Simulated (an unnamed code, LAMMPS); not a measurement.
# Liquid Zn38Se23S15 at 1870 K (76 atoms): cheaper and dearer calculations compared

One fixed geometry of liquid Zn38Se23S15 at 1870 K (76 atoms) is solved on a ladder of settings. A setting counts as converged where the r.m.s. difference of forces stays under 1 % of the r.m.s. force.

Method: Kohn-Sham DFT, PBE, PAW (set soft_2), plane waves, in the unnamed code.

This is a report of a sequence of runs, with most program output left out.

## Step 1: The structure

The cell holds 76 atoms: 38 Zn, 23 Se and 15 S. Cell: a = 11.922 Å, b = 11.922 Å, c = 11.922 Å, α = 90.0°, β = 90.0°, γ = 90.0°. 76 atoms (38 Zn, 23 Se, 15 S) placed at random at 4.69 g/cm³, melted at 2500 K for 10 ps at fixed volume with the Stillinger-Weber II-VI potential (Zhou et al., Phys. Rev. B 88, 085309 (2013)). Snapshot at the end of a hold of 5 ps at 1870 K and fixed volume.

Before any run, some limits are plain. The starting topology of bonds comes from the classical model, and needn't be the one that DFT or experiment would give. Sampling is at Γ alone, for a cell whose shortest periodic width is 12 Å.

## Step 2: The classical run that made the cell

A classical potential supplies the starting structure, since it reaches far longer times than DFT.

This step: classical MD, Stillinger-Weber II-VI potential (Zhou et al., Phys. Rev. B 88, 085309 (2013)) (LAMMPS 22 Jul 2025 - Update 4).

in.lmp reads:

```
# melt-quench of Zn38Se23S15
units metal
atom_style atomic
boundary p p p
region box block 0 11.9218 0 11.9218 0 11.9218
create_box 3 box
mass 1 65.3800   # Zn
mass 2 78.9710   # Se
mass 3 32.0600   # S
create_atoms 1 random 38 259206 NULL overlap 2.03 maxtry 2000
create_atoms 2 random 23 259213 NULL overlap 2.03 maxtry 2000
create_atoms 3 random 15 259220 NULL overlap 2.03 maxtry 2000
pair_style sw
pair_coeff * * CdTeZnSeHgS0.sw Zn Se S
neigh_modify delay 0 every 1 check yes
thermo_style custom step time temp pe press density
thermo_modify norm yes
timestep 0.001
thermo 100
min_style cg
minimize 1e-4 1e-4 200 2000
reset_timestep 0
velocity all create 2500 259207 mom yes dist gaussian
fix lim all nve/limit 0.05
fix lan all langevin 2500 2500 0.1 259208 zero yes
thermo 500
run 1000 post no
unfix lim
unfix lan
thermo 1666
fix md all nvt temp 2500 2500 0.1
run 10000 post no
unfix md
thermo 1000
fix md all nvt temp 2500 1870 0.1
run 3000 post no
unfix md
compute msd all msd com yes
thermo 1250
fix md all nvt temp 1870 1870 0.1
run 5000 post no
print "== T1870: mean square displacement over the hold $(c_msd[4]:%.2f) A^2"
unfix md
uncompute msd
write_dump all custom T1870.dump id type xs ys zs modify sort id
```

Run with:

```bash
$ lmp -in in.lmp -log none -nocite
```

## Step 3: Plane-wave single point

The first run fixes the reference, at a cutoff of 420 eV.

input.yaml reads:

```yaml
crystal:
  lattice:
    - [11.9218, 0.0, 0.0]
    - [0.0, 11.9218, 0.0]
    - [0.0, 0.0, 11.9218]
  atoms:
    - { symbol: Zn, position: [0.43378, 0.20598, 0.00519] }
    - { symbol: Zn, position: [0.97037, 0.20905, 0.92905] }
    - { symbol: Zn, position: [0.17315, 0.42772, 0.3812] }
    - { symbol: Zn, position: [0.54258, 0.92716, 0.09223] }
    - { symbol: Zn, position: [0.08561, 0.98883, 0.07323] }
    - { symbol: Zn, position: [0.19657, 0.69364, 0.18629] }
    - { symbol: Zn, position: [0.72831, 0.10302, 0.95392] }
    - { symbol: Zn, position: [0.75371, 0.78074, 0.13791] }
[... 64 atom lines left out ...]
    - { symbol: S, position: [0.88091, 0.63052, 0.52706] }
    - { symbol: S, position: [0.13137, 0.43939, 0.63706] }
    - { symbol: S, position: [0.65486, 0.14521, 0.7688] }
    - { symbol: S, position: [0.30841, 0.3141, 0.90525] }
kpoints:
  mp_grid: { grid: [1, 1, 1] }
hamiltonian:
  xc: pbe
scf:
  occupations: { method: gaussian, width: 0.025 }
output:
  forces: true
  stress: true
  populations: intrinsic
  dos:
    method: { smearing: { sigma: 0.1 } }
    de: 0.1
    projected: { site_lists: { S: [S], Se: [Se], Zn: [Zn] } }
  eigenvalues: true
  write_density: true
  write_potential: true
  volumetric_format: npy
  elf: true
```

Run with:

```bash
$ dft run input.yaml --threads 4 --pin off --max-ram 15872MiB --backend cpu --events-out ev --progress --plain --runs-dir out
```

Elapsed: 63 s, on 4 threads of Arm Neoverse V1, shared host; peak memory 2.7 GiB; 3.9 min of CPU time.

Numbers from this run:

| Item | Value |
| --- | --- |
| free energy | -265453.5614 eV |
| free energy per atom | -3492.8100 eV/atom |
| SCF cycles | 16 |
| pressure | -1.646 GPa |
| r.m.s. force component | 0.6652 eV/Å |
| longest force | 2.946 eV/Å |
| Fermi energy | 6.932 eV |
| levels partly filled by over 2 per cent | 2 |

The r.m.s. force component of 0.67 eV/Å and the pressure of -1.6 GPa set the scale for the differences below.

## Step 4: Cutoff 200 eV

A lower cutoff means fewer plane waves; the question is what that does to the forces. It goes from 420 to 200 eV.

input.yaml: that of step 3 with these lines changed.

```diff
@@ -22,5 +22,3 @@
   eigenvalues: true
-  write_density: true
-  write_potential: true
-  volumetric_format: npy
-  elf: true
+basis:
+  ecutwfc: "200 eV"
```

Elapsed: 27 s, on 4 threads; peak memory 1.2 GiB; 97 s of CPU time.

The program notes that the cutoff lies under the one recommended for these potentials.

Forces differ from the reference by 88 meV/Å r.m.s., 13 % of their size, far over a tolerance of 1 %; the energy by +4270 meV/atom and the pressure by +1.3 GPa. The setting is coarser than the default on purpose.

## Step 5: Functional LDA

LDA has no gradient correction and tends to overbind.

This step: Kohn-Sham DFT, LDA, PAW (set soft_2), plane waves (unnamed code).

input.yaml: that of step 4 with these lines changed.

```diff
@@ -10,3 +10,3 @@
 hamiltonian:
-  xc: pbe
+  xc: lda
 scf:
@@ -22,3 +22 @@
   eigenvalues: true
-basis:
-  ecutwfc: "200 eV"
```

Elapsed: 54 s, on 4 threads; peak memory 2.5 GiB.

Forces differ from the reference by 103 meV/Å r.m.s., 15 % of their size; the pressure by -5.0 GPa.

## Step 6: Functional PBEsol

PBEsol restores the gradient expansion of exchange for slowly varying densities and usually gives shorter bonds in solids than PBE.

This step: Kohn-Sham DFT, PBEsol, PAW (set soft_2), plane waves (unnamed code).

input.yaml: that of step 5 with these lines changed.

```diff
@@ -10,3 +10,3 @@
 hamiltonian:
-  xc: lda
+  xc: pbesol
 scf:
@@ -16,3 +16,3 @@
   stress: true
-  populations: intrinsic
+  populations: true
   dos:
```

The job ended after 56 s (4 threads; peak memory 2.6 GiB).

Forces differ from the reference by 51 meV/Å r.m.s., 7.7 % of their size; the pressure by -3.1 GPa.

## Step 7: Cutoff 350 eV

A lower cutoff means fewer plane waves; the question is what that does to the forces. It goes from 420 to 350 eV.

This step: Kohn-Sham DFT, PBE, PAW (set soft_2), plane waves (unnamed code).

input.yaml, the sections that differ from step 6:

```yaml
hamiltonian:
  xc: pbe
output:
  forces: true
  stress: true
  populations: intrinsic
  dos:
    method: { smearing: { sigma: 0.08 } }
    de: 0.1
    projected: { site_lists: { S: [S], Se: [Se], Zn: [Zn] } }
  eigenvalues: true
basis:
  ecutwfc: "350 eV"
# crystal, kpoints, scf: as in step 6
```

Wall time 45 s (4 threads); peak memory 2.2 GiB; 2.9 min of CPU time.

Forces differ from the reference by 2.4 meV/Å r.m.s., 0.36 % of their size, within a tolerance of 1 %; the energy by +3.7 meV/atom and the pressure by +0.041 GPa.

## Step 8: Support functions high

The cell is solved in localised support functions.

This step: Kohn-Sham DFT, PBE, PAW (set soft_2), localised support functions (high) (unnamed code).

input.yaml, the sections that differ from step 7:

```yaml
scf:
  occupations: { method: gaussian, width: 0.025 }
  eigensolver: { kind: { support_functions: { accuracy: high } } }
  max_iter: 150
output:
  forces: true
  stress: true
  populations: true
  dos:
    method: { smearing: { sigma: 0.08 } }
    de: 0.1
    projected: { site_lists: { S: [S], Se: [Se], Zn: [Zn] } }
# crystal, kpoints, hamiltonian: as in step 7
# basis: removed
```

The job ended after 21 min (4 threads; peak memory 8.1 GiB).

The program notes that the band table was not solved further than the SCF left it and it switched symmetry off.

Keys that differ from the reference: support_functions.accuracy = "high" and scf.max_iter = 150.

Forces differ from the reference by 0.38 meV/Å r.m.s., 0.057 % of their size, well within a tolerance of 1 %; the energy by -1.5 meV/atom. It took 21 min and 30 cycles; the reference's time can't be set against it, since the two runs asked for unlike analyses.

## Step 9: JTH PAW set (1080 eV)

Another set of potentials is tried, to see how much of the result hangs on them. The valence count goes from 914 to 684 electrons, so the frozen core changes too. Besides, the cutoff goes from 420 to 1080 eV.

This step: Kohn-Sham DFT, PBE, PAW (jth set), plane waves (unnamed code).

input.yaml, the sections that differ from step 8:

```yaml
hamiltonian:
  xc: pbe
  pseudopotentials: { kind: paw, source: jth }
scf:
  occupations: { method: gaussian, width: 0.025 }
output:
  forces: true
  stress: true
  populations: true
  dos:
    method: { smearing: { sigma: 0.1 } }
    de: 0.1
    projected: { site_lists: { S: [S], Se: [Se], Zn: [Zn] } }
  eigenvalues: true
# crystal, kpoints: as in step 8
```

Elapsed: 2.8 min, on 4 threads; peak memory 10 GiB.

Notices of the run: radial quadrature taken.

Keys that differ from the reference: hamiltonian.pseudopotentials.kind = "paw" and hamiltonian.pseudopotentials.source = "jth".

Forces differ from the reference by 4.7 meV/Å r.m.s., 0.70 % of their size; the pressure by -0.038 GPa. It took 2.8 min and 20 cycles; the reference's time can't be set against it, since the two runs asked for unlike analyses.

## Step 10: A run with a doubtful setting

The input is spoilt on purpose; the run shows how that looks.

This step: Kohn-Sham DFT, PBE, PAW (set soft_2), plane waves (unnamed code).

input.yaml, the sections that differ from step 9:

```yaml
hamiltonian:
  xc: pbe
scf:
  occupations: { method: gaussian, width: 0.025 }
  convergence: { dr2_threshold: -1.0e-06 }
  max_iter: 50
output:
  forces: true
# crystal, kpoints: as in step 9
```

Elapsed: 0.02 s, on 4 threads; peak memory 0.031 GiB.

The run ended with an error.

The program's message: “Error: invalid value for `scf.convergence.dr2_threshold`: must be finite and > 0; got -0.000001 eV”

The fault in the input: a threshold that can't be met (scf.convergence.dr2_threshold = -1e-06). The fix is to take out scf.convergence.dr2_threshold.

## Step 11: Cost against change

Differences are against the plane-wave reference (Kohn-Sham DFT, PBE, PAW (set soft_2), plane waves), whose r.m.s. force component is 0.665 eV/Å. Energies are set beside the reference only for runs with its functional, potentials and electron count. The program adds a Pulay correction for the finite basis to its stress, so pressure follows the cutoff otherwise than in a code without one. Times are for 4 threads of Arm Neoverse V1, shared host. The reference's time includes ELF and grids, which some other runs skip.

| run | Δ force, r.m.s. (meV/Å) | share of r.m.s. force (%) | Δ energy (meV/atom) | Δ pressure (GPa) | cycles | time | host memory (GiB) |
| --- | --- | --- | --- | --- | --- | --- | --- |
| reference | - | - | - | - | 16 | 63 s | 2.7 |
| cutoff 200 eV | 87.6 | 13.2 | 4270 | 1.27 | 17 | 27 s | 1.2 |
| functional LDA | 103 | 15.4 | - | -4.98 | 15 | 54 s | 2.5 |
| functional PBEsol | 51.3 | 7.70 | - | -3.08 | 15 | 56 s | 2.6 |
| cutoff 350 eV | 2.39 | 0.359 | 3.75 | 0.0411 | 16 | 45 s | 2.2 |
| support functions high | 0.376 | 0.0565 | -1.47 | -0.0087 | 30 | 21 min | 8.1 |
| JTH PAW set (1080 eV) | 4.67 | 0.702 | - | -0.0384 | 20 | 2.8 min | 10 |

## Step 12: What the reference run shows

The comparisons rest on this run, so its electronic structure is set out here.

Neighbours are counted within 3.22 Å (Zn-Se), 3.02 Å (Zn-S).

Length of the force by element and coordination:

| element | coordination | atoms | mean length of the force (eV/Å) | spread | least | most |
| --- | --- | --- | --- | --- | --- | --- |
| S | all | 15 | 1.23 | 0.498 | 0.501 | 2.04 |
| S | 2 | 1 | 1.59 | 0 | 1.59 | 1.59 |
| S | 3 | 2 | 0.738 | 0.172 | 0.566 | 0.909 |
| S | 4 | 6 | 0.996 | 0.364 | 0.501 | 1.69 |
| S | 5 | 6 | 1.57 | 0.455 | 0.898 | 2.04 |
| Se | all | 23 | 1.16 | 0.619 | 0.407 | 2.95 |
| Se | 1 | 1 | 0.776 | 0 | 0.776 | 0.776 |
| Se | 2 | 2 | 1.36 | 0.956 | 0.407 | 2.32 |
| Se | 3 | 4 | 0.764 | 0.373 | 0.437 | 1.38 |
| Se | 4 | 9 | 1.54 | 0.581 | 0.868 | 2.95 |
| Se | 5 | 6 | 0.949 | 0.343 | 0.519 | 1.44 |
| Se | 6 | 1 | 0.637 | 0 | 0.637 | 0.637 |
| Zn | all | 38 | 0.785 | 0.543 | 0.148 | 2.94 |
| Zn | 3 | 7 | 0.547 | 0.192 | 0.287 | 0.823 |
| Zn | 4 | 25 | 0.832 | 0.632 | 0.148 | 2.94 |
| Zn | 5 | 6 | 0.866 | 0.280 | 0.578 | 1.45 |

Intrinsic-atomic-orbital charges by element and coordination:

| element | coordination | atoms | mean charge (e) | spread | least | most |
| --- | --- | --- | --- | --- | --- | --- |
| S | all | 15 | -1.11 | 0.101 | -1.24 | -0.892 |
| S | 2 | 1 | -0.892 | 0 | -0.892 | -0.892 |
| S | 3 | 2 | -1.07 | 0.0578 | -1.13 | -1.02 |
| S | 4 | 6 | -1.10 | 0.0696 | -1.19 | -1.01 |
| S | 5 | 6 | -1.17 | 0.0855 | -1.24 | -0.990 |
| Se | all | 23 | -0.983 | 0.165 | -1.22 | -0.692 |
| Se | 1 | 1 | -0.702 | 0 | -0.702 | -0.702 |
| Se | 2 | 2 | -0.860 | 0.135 | -0.995 | -0.725 |
| Se | 3 | 4 | -0.916 | 0.148 | -1.07 | -0.742 |
| Se | 4 | 9 | -0.976 | 0.144 | -1.16 | -0.692 |
| Se | 5 | 6 | -1.09 | 0.111 | -1.22 | -0.874 |
| Se | 6 | 1 | -1.18 | 0 | -1.18 | -1.18 |
| Zn | all | 38 | 1.03 | 0.133 | 0.757 | 1.23 |
| Zn | 3 | 7 | 0.924 | 0.115 | 0.780 | 1.10 |
| Zn | 4 | 25 | 1.06 | 0.122 | 0.757 | 1.23 |
| Zn | 5 | 6 | 1.05 | 0.132 | 0.819 | 1.19 |

Density of states as counts of states in windows of 1 eV (from the Fermi level), total and the larger projections:

| from (eV) | to (eV) | total | Zn d | Se p | S p | Zn s | Se s |
| --- | --- | --- | --- | --- | --- | --- | --- |
| -14 | -13 | 30.6 | 0.6 | 0.3 | 0.2 | 3.1 | 16.1 |
| -13 | -12 | 32.6 | 0.9 | 0.4 | 0.3 | 1.4 | 18.2 |
| -12 | -11 | 8.7 | 0.2 | 0.2 | 0.1 | 0.3 | 6.2 |
| -11 | -9 | 0.0 | 0.0 | 0.0 | 0.0 | 0.0 | 0.0 |
| -9 | -8 | 1.5 | 1.1 | 0.0 | 0.3 | 0.1 | 0.0 |
| -8 | -7 | 247.0 | 234.3 | 4.0 | 5.8 | 2.2 | 0.4 |
| -7 | -6 | 135.2 | 129.0 | 1.9 | 1.6 | 1.6 | 0.5 |
| -6 | -5 | 30.9 | 4.6 | 7.6 | 8.7 | 8.5 | 0.6 |
| -5 | -4 | 36.3 | 2.6 | 13.4 | 10.7 | 7.6 | 0.6 |
| -4 | -3 | 38.7 | 1.9 | 17.9 | 13.6 | 3.1 | 0.5 |
| -3 | -2 | 51.2 | 2.2 | 26.4 | 17.6 | 2.3 | 0.4 |
| -2 | -1 | 39.3 | 1.2 | 22.9 | 10.7 | 2.2 | 0.3 |
| -1 | 0 | 27.0 | 0.4 | 15.8 | 5.1 | 3.2 | 0.3 |
| 0 | 1 | 21.6 | 0.2 | 7.8 | 3.8 | 6.4 | 0.2 |
| 1 | 2 | 24.9 | 0.1 | 5.6 | 2.8 | 10.2 | 0.3 |
| 2 | 3 | 28.3 | 0.1 | 4.5 | 2.6 | 9.6 | 0.3 |
| 3 | 4 | 31.0 | 0.1 | 2.7 | 1.8 | 5.2 | 0.1 |
| 4 | 5 | 35.7 | 0.1 | 1.7 | 1.0 | 2.6 | 0.1 |

Between -26 and -14 eV lie 4 more states.

The stored curve holds about 683 of the 914 electrons; the rest, give or take the few that broadening carries across the Fermi level, lie in deeper levels below its range.

The levels nearest the highest filled one (over half full), pooled over k-points and spins:

| level less the highest filled one (eV) | occupation |
| --- | --- |
| -0.344 | 2 |
| -0.263 | 2 |
| -0.239 | 2 |
| -0.0986 | 2 |
| -0.031 | 1.99 |
| 0 | 1.62 |
| 0.0317 | 0.363 |
| 0.0558 | 0.023 |
| 0.201 | 0 |
| 0.266 | 0 |
| 0.369 | 0 |
| 0.461 | 0 |

Electrostatic potential energy in the ac plane at fractional y = 0.439, with atoms of Zn and Se and S within 0.2 Å of it. With pseudopotentials it is smooth inside the atoms' cores, unlike the true potential.

Ten even steps from '0' (-29 eV) to '9' (11 eV), each cell a mean:
```
9975457999999999988789998644689999
9854544899999888899999999988888899
9964445899998422589999999998755799
9987678999986200279999999999766799
9999999999998422589999999999988889
8999999999999877886457998899998766
6888778999999999840002788899987422
6862014899999999840101799999997433
8840101699999999974236899999998877
9862003899999998888889999999999999
9998778999888853478999999999999999
9999999999888620148999999989999999
9999877899999742368999987667899999
9998411379999987788899985335899999
9986100048999999864457886446899999
8997200168999999646654898888986346
7999866789999999646654899999960000
6999987667999999854447999999960000
8999964444699988988889999999986336
9999854664589988999999999999999999
9999964444799999999999999988899999
9999998778999999999999998533589999
9999999999999999998889986100058999
9999899999999999987679996100158999
```
Columns run along a (11.9 Å; values clipped at the 3rd and 97th percentile), rows up along c (11.9 Å). Atoms in or near the plane, at fractional coordinates: Zn at (0.17, 0.38), Zn at (0.79, 0.04), Se at (0.22, 0.18), Se at (0.56, 0.32), S at (0.57, 0.69), S at (0.93, 0.28), S at (0.13, 0.64).

ELF in the ac plane at fractional y = 0.439, with atoms of Zn and Se and S within 0.2 Å of it. It is the smooth field of the valence electrons, not physical close to the nuclei.

Ten even steps from '0' (0.00) to '9' (0.88), each cell a mean:
```
2688888621111113678875311111234310
2798788621232112356653100124688741
2699888621231111122210000147899962
1489987411121100111100000136889972
1134432100011111125654311123577631
1111211100001112489998631111232211
2357887520000014897458842111111111
2588689851000013796238842111211111
3796038841112112599998621013332111
2699778732355321247886210124553211
1479986324566321111221000134543100
0124432235675210011100001123332100
0001111135654211122221111111110000
0011110112332222356765321111111111
3111000011110024788888621111246776
7311100122100026885368842112589999
9611223344310026874368852113898348
9611367887642124788888731014898348
7301688668873212356665310002589999
3002787348974211111110000001135676
0001588889973111121100001111111110
0000147888641112355432111111111100
0001111222100013677764211100021100
0246654200000013678875321100021100
```
Columns run along a (11.9 Å), rows up along c (11.9 Å). Atoms in or near the plane, at fractional coordinates: Zn at (0.17, 0.38), Zn at (0.79, 0.04), Se at (0.22, 0.18), Se at (0.56, 0.32), S at (0.57, 0.69), S at (0.93, 0.28), S at (0.13, 0.64).

Mean intrinsic-atomic-orbital charges: S -1.11, Se -0.98, Zn +1.03 e. Within 0.4 eV of the Fermi level the largest share is Se p (55 % of the projected weight).

[end of part 1 of 2]

[Logs are printed without paths, hosts, clocks, repeated set-up lines and the standing remarks that a program may print on its own settings, such as how far it seeks lower states.]

[Hosts, paths, dates, database ids (printed as entryN), source tags and the programs' standing remarks are cut or masked in the printed files.]
